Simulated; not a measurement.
## CaO (Lime, Fm-3m): gap on mesh against volume, fitted and tested on a withheld row

System: CaO (Lime, Fm-3m), 1 O and 1 Ca in the cell. From the study “Phonons of CaO (Lime, Fm-3m) against volume”.

Method: DFT LDA, scalar-relativistic, plane waves, PAW; PAW set soft_1. Settings shared by all rows: cutoff 420 eV, 8×8×8 k-mesh. The PAW files were made for PBE; the program adapts parts of them to the functional of the run, but their partial waves stay those of PBE, an approximation that was not tested in this session. Only the zone centre was solved, so an instability at another wavevector cannot show here.

Each row is one cell with its response, relaxed at fixed volume as far as symmetry leaves anything free; energies are extrapolated to zero smearing, and E0 is that at rest; shape and atoms are relaxed in each cell where symmetry leaves them free.

The table, with one value held back:

| volume (Å³/atom) | gap on mesh (eV) |
| --- | --- |
| 11.735 | 3.3368 |
| 11.996 | 3.3648 |
| 12.257 | 3.3913 |
| 12.517 | 3.4132 |
| 12.778 | 3.4322 |
| 12.909 | 3.4406 |
| 13.039 | ? |
| 13.3 | 3.4623 |
| 13.561 | 3.4739 |
| 13.821 | 3.4835 |

Q: What gap on mesh should the row at volume = 13.039 Å³/atom hold? Fit a suitable law to the other rows.

**Law.** While the same band edges bound the gap, it moves smoothly with the deformation; a parabola in u = ln(V/12.909) holds the slope and its change. In symbols, E_g = c0 + c1 u + c2 u², with gap on mesh in eV.

**Fit.** Least squares on 9 rows gives c0 = 3.44081, c1 = 0.817142 and c2 = -2.87701.

| volume (Å³/atom) | u | computed | fit | computed − fit |
| --- | --- | --- | --- | --- |
| 11.735 | -0.095349 | 3.3368 | 3.33674 | 0.00006 |
| 11.996 | -0.073351 | 3.3648 | 3.36539 | -0.00059 |
| 12.257 | -0.051828 | 3.3913 | 3.39073 | 0.00057 |
| 12.517 | -0.030837 | 3.4132 | 3.41288 | 0.00032 |
| 12.778 | -0.0102 | 3.4322 | 3.43218 | 0.00002 |
| 12.909 | 0 | 3.4406 | 3.44081 | -0.00021 |
| 13.3 | 0.029839 | 3.4623 | 3.46263 | -0.00033 |
| 13.561 | 0.049273 | 3.4739 | 3.47409 | -0.00019 |
| 13.821 | 0.068264 | 3.4835 | 3.48318 | 0.00032 |

The slope at u = 0 is 0.817 eV per unit of ln V, the volume deformation potential of the gap.

**Prediction.** At volume = 13.039 Å³/atom, u = 0.01002, so the law predicts 3.44871 eV. The computed value is 3.4485 eV, 0.00021 below the prediction (under 0.1 % of it). The row lies between fitted rows, so this is an interpolation. The miss is smaller than the rms residual of the fit, 0.00034.

Measured cost of this study's runs, whether or not they are used above (LDA, CaO, 2 atoms, k-mesh 8×8×8, cutoff 420 eV), all on 4 threads of AMD EPYC 9B45 (Zen 5), shared host:

| run | runs | wall time |
| --- | --- | --- |
| cell relaxation | 2 | 0.27 to 0.8 s each |
| DFPT phonons and Raman tensors | 1 | 7.3 s |
| SCF | 9 | 0.17 to 0.19 s each |
| DFPT phonons | 9 | 1 to 2.6 s each |

[Hosts, paths, dates, database ids (printed as entryN), source tags and the programs' standing remarks are cut or masked in the printed files.]
